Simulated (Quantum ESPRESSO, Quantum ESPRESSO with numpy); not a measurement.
# Band extrema and thermoelectric coefficients of KBr

How do electrons and holes move in KBr? Find the band edges, their curvature and the transport coefficients against doping.

Program: Quantum ESPRESSO 7.5. Level of theory: DFT PBE, scalar-relativistic, plane waves, PseudoDojo norm-conserving pseudopotentials, table sr-pbe-0.4.1-standard. Results are calculated unless marked as measured.

Most raw output is cut from this account.

## Step 1: The starting structure

It takes space group Fm-3m (No. 225, cubic). The conventional cell has a = 6.600 Å, b = 6.600 Å, c = 6.600 Å, α = 90.00°, β = 90.00°, γ = 90.00°. Nearest to K lie 6 Br at 3.30 Å. Nearest to Br lie 6 K at 3.30 Å. Farther neighbours and most contacts between anions are not listed.

## Step 2: A first look on a coarse mesh

A cheap first run: it tells metal from semiconductor and sets the mesh and the occupations of what follows.

Input file probe.in:

```
 &control
    calculation='scf',
    prefix='x',
    outdir='./tmp',
    pseudo_dir='./pseudo',
    tprnfor=.true.,
    tstress=.true.,
    verbosity='high',
 /
 &system
    ibrav=0,
    nat=2,
    ntyp=2,
    ecutwfc=74.0,
    occupations='smearing',
    smearing='gaussian',
    degauss=0.01,
 /
 &electrons
    conv_thr=1.0d-07,
    mixing_beta=0.7,
    electron_maxstep=100,
 /
ATOMIC_SPECIES
 K      39.0983  K.upf
 Br     79.9040  Br.upf
CELL_PARAMETERS angstrom
     0.000000000    3.300000000    3.300000000
     3.300000000    0.000000000    3.300000000
     3.300000000    3.300000000    0.000000000
ATOMIC_POSITIONS crystal
 K      0.000000000   0.000000000   0.000000000
 Br     0.500000000   0.500000000   0.500000000
K_POINTS automatic
 6 6 6 0 0 0
```

On the command line:

```sh
$ OMP_NUM_THREADS=1 mpirun -n 4 pw.x -nk 4 -in probe.in > probe.out
```

The job ended after 5.9 s (4 MPI ranks of Arm Neoverse V1, shared host; peak memory 0.08 GiB).

Numbers from this step:

| Quantity | Value |
| --- | --- |
| free energy | -1249.4961 eV |
| energy per atom | -624.7481 eV |
| volume per atom | 35.94 Å³ |
| pressure | 0.705 GPa |
| gap on the ground-state mesh | 4.435 eV |

The cell starts near rest (0.7 GPa), and the mesh shows a gap of 4.44 eV.

## Step 3: Ground state

The self-consistent density of the unstrained cell, on which its band runs build.

scf.in, as its differences from probe.in of step 2:

```diff
@@ -7,3 +7,2 @@
     tstress=.true.,
-    verbosity='high',
  /
@@ -14,8 +13,7 @@
     ecutwfc=74.0,
-    occupations='smearing',
-    smearing='gaussian',
-    degauss=0.01,
+    occupations='fixed',
+    nbnd=10,
  /
  &electrons
-    conv_thr=1.0d-07,
+    conv_thr=1.0d-12,
     mixing_beta=0.7,
```

On the command line:

```sh
$ OMP_NUM_THREADS=1 mpirun -n 4 pw.x -nk 4 -in scf.in > scf.out
```

Run time: 7.2 s. Hardware: 4 MPI ranks; peak memory 0.09 GiB.

This step gave:

```
pressure                     : 0.702 GPa
gap on the ground-state mesh : 4.436 eV
```

At this level the gap is 4.44 eV on the k-mesh of the self-consistent run, which can miss the band edges.

## Step 4: Band mesh and path

A mesh of 18×18×18 points at fixed density shows where the extrema lie and feeds the interpolation.

Input file nscf.in:

```
 &control
  verbosity = 'high'
    calculation='nscf',
    prefix='x',
    outdir='./tmp',
    pseudo_dir='./pseudo',
 /
 &system
  nbnd = 16
    ibrav=0,
    nat=2,
    ntyp=2,
    ecutwfc=74.0,
    occupations='fixed',
 /
 &electrons
  diago_full_acc = .true.
  diago_thr_init = 1.0d-9
    conv_thr=1.0d-12,
    mixing_beta=0.7,
    electron_maxstep=100,
 /
ATOMIC_SPECIES
 K      39.0983  K.upf
 Br     79.9040  Br.upf
CELL_PARAMETERS angstrom
     0.000000000    3.300000000    3.300000000
     3.300000000    0.000000000    3.300000000
     3.300000000    3.300000000    0.000000000
ATOMIC_POSITIONS crystal
 K      0.000000000   0.000000000   0.000000000
 Br     0.500000000   0.500000000   0.500000000
K_POINTS automatic
 18 18 18 0 0 0
```

On the command line:

```sh
$ OMP_NUM_THREADS=1 mpirun -n 4 pw.x -nk 4 -in nscf.in > nscf.out
```

Wall time 77 s (4 MPI ranks); peak memory 0.08 GiB.

This step gave:

```yaml
gap_on_the_band_mesh: 4.436 eV
```

## Step 5: Curvature at the band edges

Central differences along 13 directions give the curvature at each extremum. Two step lengths are used, which the caption names.

bands.in, as its differences from nscf.in of step 4:

```diff
@@ -2,3 +2,3 @@
   verbosity = 'high'
-    calculation='nscf',
+    calculation='bands',
     prefix='x',
@@ -32,3 +32,12 @@
  Br     0.500000000   0.500000000   0.500000000
-K_POINTS automatic
- 18 18 18 0 0 0
+K_POINTS crystal
+ 106
+   0.000000000  0.000000000  0.000000000 1
+   0.000000000  0.004201690  0.004201690 1
+   0.004201690  0.000000000  0.004201690 1
+   0.004201690  0.004201690  0.000000000 1
+   0.002971044  0.002971044  0.005942088 1
+  -0.002971044  0.002971044  0.000000000 1
+   0.002971044  0.005942088  0.002971044 1
+  -0.002971044  0.000000000  0.002971044 1
+      [... 98 more points cut here ...]
```

On the command line:

```sh
$ OMP_NUM_THREADS=1 mpirun -n 4 pw.x -nk 4 -in bands.in > bands.out
```

It took 40 s on 4 MPI ranks; peak memory 0.08 GiB; 2.6 min of CPU time.

This step gave:

```
gap                             : 4.436 eV
least direct gap at the extrema : 4.436 eV
```

Principal masses from central differences at 0.008 and 0.03 1/Å; none where several bands meet, where no mass tensor could be fitted or where the gap at the point is too small for a parabola; 0.04 and 0.08 1/Å away from Γ, extrapolated to zero step, since the plane-wave count jumps with k. Band extrema:

```csv
band,point,k1,k2,k3,valleys in the zone,degeneracy,E - E_VBM (eV),direct gap there (eV),m1 (m_e),m2 (m_e),m3 (m_e),DOS mass of one valley (m_e),conductivity mass (m_e),non-parabolicity (1/eV)
conduction,Γ,0,0,0,1,1,4.436,4.436,0.38,0.38,0.38,0.38,0.38,-
valence,Γ,0,0,0,1,3,0,4.436,-,-,-,-,-,-
```

Cartesian directions of the cell. Directional masses, by row:

```csv
band,point,branch from the edge,offset from the edge (eV),m along 100 (m_e),m along 010 (m_e),m along 001 (m_e),m along 110 (m_e),m along 101 (m_e),m along 011 (m_e),m along 111 (m_e)
conduction,Γ,1,0,0.38,0.38,0.38,0.38,0.38,0.38,0.38
valence,Γ,1,0,3.78,3.78,3.78,3.77,3.77,3.77,2.9
valence,Γ,2,0,3.78,3.78,3.78,2.6,2.6,2.6,2.9
valence,Γ,3,0,0.584,0.584,0.584,0.63,0.63,0.63,0.646
```

The band alignment (eV, zero at the valence-band maximum):

```csv
,energy (eV)
conduction Γ,4.44
valence Γ,0.00
valence Γ,0.00
valence Γ,0.00
```

The refined gap is 4.436 eV, within a few meV of the value on the ground-state mesh. The valence top is threefold here, which spin–orbit coupling would split.

## Step 6: Transport from the interpolated bands

The bands are interpolated by star functions and summed on a fine mesh. With rigid bands and one relaxation time τ, the Seebeck coefficient is free of τ and the conductivities scale with it.

This step: DFT PBE, scalar-relativistic, plane waves, PseudoDojo norm-conserving pseudopotentials, table sr-pbe-0.4.1-standard (Quantum ESPRESSO with numpy post-processing).

This step gave:

| Property | Result |
| --- | --- |
| hole density-of-states mass at 300 K | 5.75 m_e, all valleys |
| electron density-of-states mass at 300 K | 0.385 m_e, all valleys; rough where light |
| gap used | 4.436 eV |

Rigid bands, constant relaxation time; rows that the mesh does not resolve are left out; x, y and z agree. Transport, by row, the first 40 of 48 rows:

```csv
T (K),"doping (cm^-3, + holes)",mu - E_VBM (eV),S x (uV/K),sigma/tau x (1/(Ω m s)),kappa_e/tau x (W/(m K s)),S² sigma/tau x (W/(m K² s)),"R_H, B along z (cm³/C)",Lorenz number (1e-8 V²/K²),conductivity mass (m_e),minority/majority carriers,mean S with tau ~ 1/DOS (uV/K)
300,-1.00e21,5.225,-13.2,5.09e19,3.71e14,8.84e9,-0.00622,2.43,0.554,5.90e-89,-4
300,-3.00e20,4.825,-27.4,1.84e19,1.33e14,1.38e10,-0.0208,2.41,0.46,1.00e-81,-14.6
300,-1.00e20,4.63,-53.8,6.70e18,4.66e13,1.94e10,-0.0625,2.32,0.42,5.90e-78,-32.8
300,-3.00e19,4.519,-109.7,2.10e18,1.33e13,2.53e10,-0.208,2.12,0.403,1.40e-75,-77.2
300,-1.00e19,4.464,-183.6,7.12e17,4.19e12,2.40e10,-0.624,1.96,0.396,3.60e-74,-144
300,-3.00e18,4.422,-278.8,2.15e17,1.21e12,1.67e10,-2.08,1.88,0.393,5.90e-73,-235.2
300,-1.00e18,4.391,-370.9,7.19e16,4.00e11,9.89e9,-6.22,1.86,0.392,5.90e-72,-325.8
300,-1.00e17,4.33,-568.2,7.20e15,3.98e10,2.32e9,-62.2,1.84,0.391,6.20e-70,-522.3
300,1.00e17,0.2107,914.8,9.01e14,4.88e9,7.54e8,93.9,1.81,3.13,6.30e-70,859
300,1.00e18,0.1511,716.4,9.01e15,4.88e10,4.62e9,9.39,1.81,3.13,6.30e-72,660.6
300,3.00e18,0.1227,621.8,2.70e16,1.47e11,1.04e10,3.13,1.81,3.13,6.90e-73,566
300,1.00e19,0.0914,518.3,9.00e16,4.89e11,2.42e10,0.939,1.81,3.13,6.20e-74,462.5
300,3.00e19,0.0625,424.1,2.70e17,1.47e12,4.85e10,0.313,1.81,3.14,6.80e-75,368.5
300,1.00e20,0.0296,322.1,8.94e17,4.91e12,9.28e10,0.0941,1.83,3.15,5.70e-76,267.1
300,3.00e20,-0.0036,232.4,2.64e18,1.49e13,1.43e11,0.0315,1.88,3.2,5.30e-77,178.8
300,1.00e21,-0.0501,144.5,8.37e18,5.04e13,1.75e11,0.00956,2.01,3.37,2.60e-78,93.6
600,-1.00e21,5.221,-26.3,5.07e19,7.31e14,3.51e10,-0.00623,2.4,0.556,1.60e-44,-8.3
600,-3.00e20,4.818,-54.2,1.82e19,2.53e14,5.35e10,-0.0208,2.31,0.464,1.30e-40,-28.8
600,-1.00e20,4.618,-101.9,6.59e18,8.43e13,6.84e10,-0.0625,2.13,0.427,1.90e-38,-66.9
600,-3.00e19,4.494,-180.8,2.05e18,2.41e13,6.70e10,-0.208,1.96,0.412,7.00e-37,-138.3
600,-1.00e19,4.417,-266.8,6.92e17,7.80e12,4.93e10,-0.625,1.88,0.407,9.10e-36,-220.9
600,-3.00e18,4.348,-367.4,2.08e17,2.31e12,2.81e10,-2.08,1.85,0.405,1.20e-34,-319.9
600,-1.00e18,4.289,-461.1,6.96e16,7.68e11,1.48e10,-6.25,1.84,0.405,1.10e-33,-413.1
600,-1.00e17,4.169,-659.1,6.96e15,7.66e10,3.02e9,-62.5,1.83,0.405,1.10e-31,-610.9
600,1.00e17,0.4838,1016,7.38e14,7.64e9,7.63e8,100,1.73,3.82,1.10e-31,947.6
600,1.00e18,0.3647,818.1,7.38e15,7.64e10,4.94e9,10,1.73,3.82,1.10e-33,749.2
600,3.00e18,0.3079,723.4,2.22e16,2.29e11,1.16e10,3.34,1.73,3.82,1.20e-34,654.6
600,1.00e19,0.2456,619.7,7.38e16,7.64e11,2.83e10,1,1.73,3.82,1.10e-35,550.9
600,3.00e19,0.1885,525.3,2.21e17,2.29e12,6.10e10,0.334,1.73,3.82,1.20e-36,456.4
600,1.00e20,0.1253,422.3,7.34e17,7.63e12,1.31e11,0.1,1.73,3.84,1.10e-37,353.4
600,3.00e20,0.0659,329.6,2.18e18,2.28e13,2.37e11,0.0335,1.74,3.88,1.10e-38,260.7
600,1.00e21,-0.005,232.6,6.99e18,7.46e13,3.78e11,0.0101,1.78,4.03,8.70e-40,163.5
900,-1.00e21,5.214,-39.4,5.03e19,1.06e15,7.82e10,-0.00625,2.35,0.561,1.60e-29,-13
900,-3.00e20,4.808,-79.5,1.80e19,3.56e14,1.13e11,-0.0209,2.2,0.47,1.00e-26,-44.6
900,-1.00e20,4.597,-140.7,6.45e18,1.17e14,1.28e11,-0.0626,2.02,0.437,4.60e-25,-97.9
900,-3.00e19,4.452,-228.9,2.00e18,3.41e13,1.05e11,-0.209,1.9,0.424,1.00e-23,-181.4
900,-1.00e19,4.352,-318.7,6.72e17,1.12e13,6.82e10,-0.626,1.85,0.42,1.10e-22,-269.2
900,-3.00e18,4.253,-420.6,2.02e17,3.34e12,3.58e10,-2.09,1.83,0.418,1.30e-21,-370.3
900,-1.00e18,4.166,-514.8,6.74e16,1.11e12,1.79e10,-6.26,1.83,0.418,1.20e-20,-464.3
900,-1.00e17,3.987,-712.9,6.75e15,1.11e11,3.43e9,-62.6,1.83,0.418,1.20e-18,-662.3
```

Mean of the diagonal. Seebeck coefficient against p-type doping:

```csv
p-type doping (cm^-3),300 K (μV/K),600 K (μV/K),900 K (μV/K)
1.0e17,915,1016,1076
1.0e18,716,818,877
3.0e18,622,723,783
1.0e19,518,620,679
3.0e19,424,525,584
1.0e20,322,422,481
3.0e20,232,330,387
1.0e21,144,233,287
```

The density of states has structure finer than the step of the table below, so its rows give means over 0.25 eV, whole bins alone (the curve runs from -1.5 to 5.9 eV). Peaks (eV: height): -0.820: 8.51, -0.340: 21.7.

Table of density of states by energy, zero at the valence-band maximum; means over each step:

energy (eV), density of states (states/eV/cell) and a bar:
```
    -1.25        0.1 
    -1.00        2.8 ########
    -0.75        4.4 #############
    -0.50        5.5 ################
    -0.25       10.1 ##############################
     0.00        0.9 ###
     0.25        0.0 
     0.50        0.0 
     0.75        0.0 
     1.00        0.0 
     1.25        0.0 
     1.50        0.0 
     1.75        0.0 
     2.00        0.0 
     2.25        0.0 
     2.50        0.0 
     2.75        0.0 
     3.00        0.0 
     3.25        0.0 
     3.50        0.0 
     3.75        0.0 
     4.00        0.0 
     4.25        0.0 
     4.50        0.0 
     4.75        0.1 
     5.00        0.1 
     5.25        0.2 
     5.50        0.2 #
     5.75        0.3 #
```

Settings: bands on 18×18×18 points, 1247 star functions (5 a point), sums on 108×108×108; no shift of the gap.

The thermal density-of-states mass of electrons, 0.39 mₑ, agrees with 0.38 mₑ from the curvature and the valley count.

## Step 7: Outcome

```yaml
gap: 4.436 eV, direct
valence_band_maximum: Γ
conduction_band_minimum: Γ
electron_masses_m: 0.38, 0.38, 0.38
hole_masses_along_100_from_the_top_branch_down_m: 3.78, 3.78, 0.584
hole_masses_along_111_from_the_top_branch_down_m: 2.9, 2.9, 0.646
seebeck_coefficient_at_300_k_n_type_1e19_cm_minus3_x_y_z: -184, -184, -184 µV/K
seebeck_coefficient_at_300_k_p_type_1e19_cm_minus3_x_y_z: 518, 518, 518 µV/K
```

KBr has a direct gap of 4.44 eV at this level, from Γ to Γ, with conductivity masses of 0.38 mₑ (from the curvature) for electrons and 3.1 mₑ (thermal average) for holes. The conduction valley is nearly isotropic. The valence top is 3-fold degenerate, so holes have several branches whose masses depend on direction. Spin–orbit coupling, left out here, would split a branch off, which lowers the hole density of states and the p-type Seebeck coefficient. At 1e20 cm⁻³ and 300 K the power factor over τ is larger for holes, by a factor of 4.8; equal relaxation times are assumed, which favours heavy bands. Between 1e17 and 1e18 cm⁻³ the Seebeck coefficient of holes falls by 198 µV/K, the (k/e) ln 10 = 198 µV/K a decade of a non-degenerate gas. Holes in wide-gap halides tend to trap themselves and hop, and such crystals are hard to dope, so the p-type rows are formal. Semilocal functionals usually give gaps that are too small, and light masses that are too light along with them. Spin–orbit coupling is left out, which can shift and split bands of the heavier elements.

[Launcher and loader lines and one remark on files are left out of these logs.]

[Logs are printed without paths, hosts, clocks, repeated set-up lines and the standing remarks that a program may print on its own settings, such as how far it seeks lower states.]

[Hosts, paths, dates, database ids (printed as entryN), source tags and the programs' standing remarks are cut or masked in the printed files.]
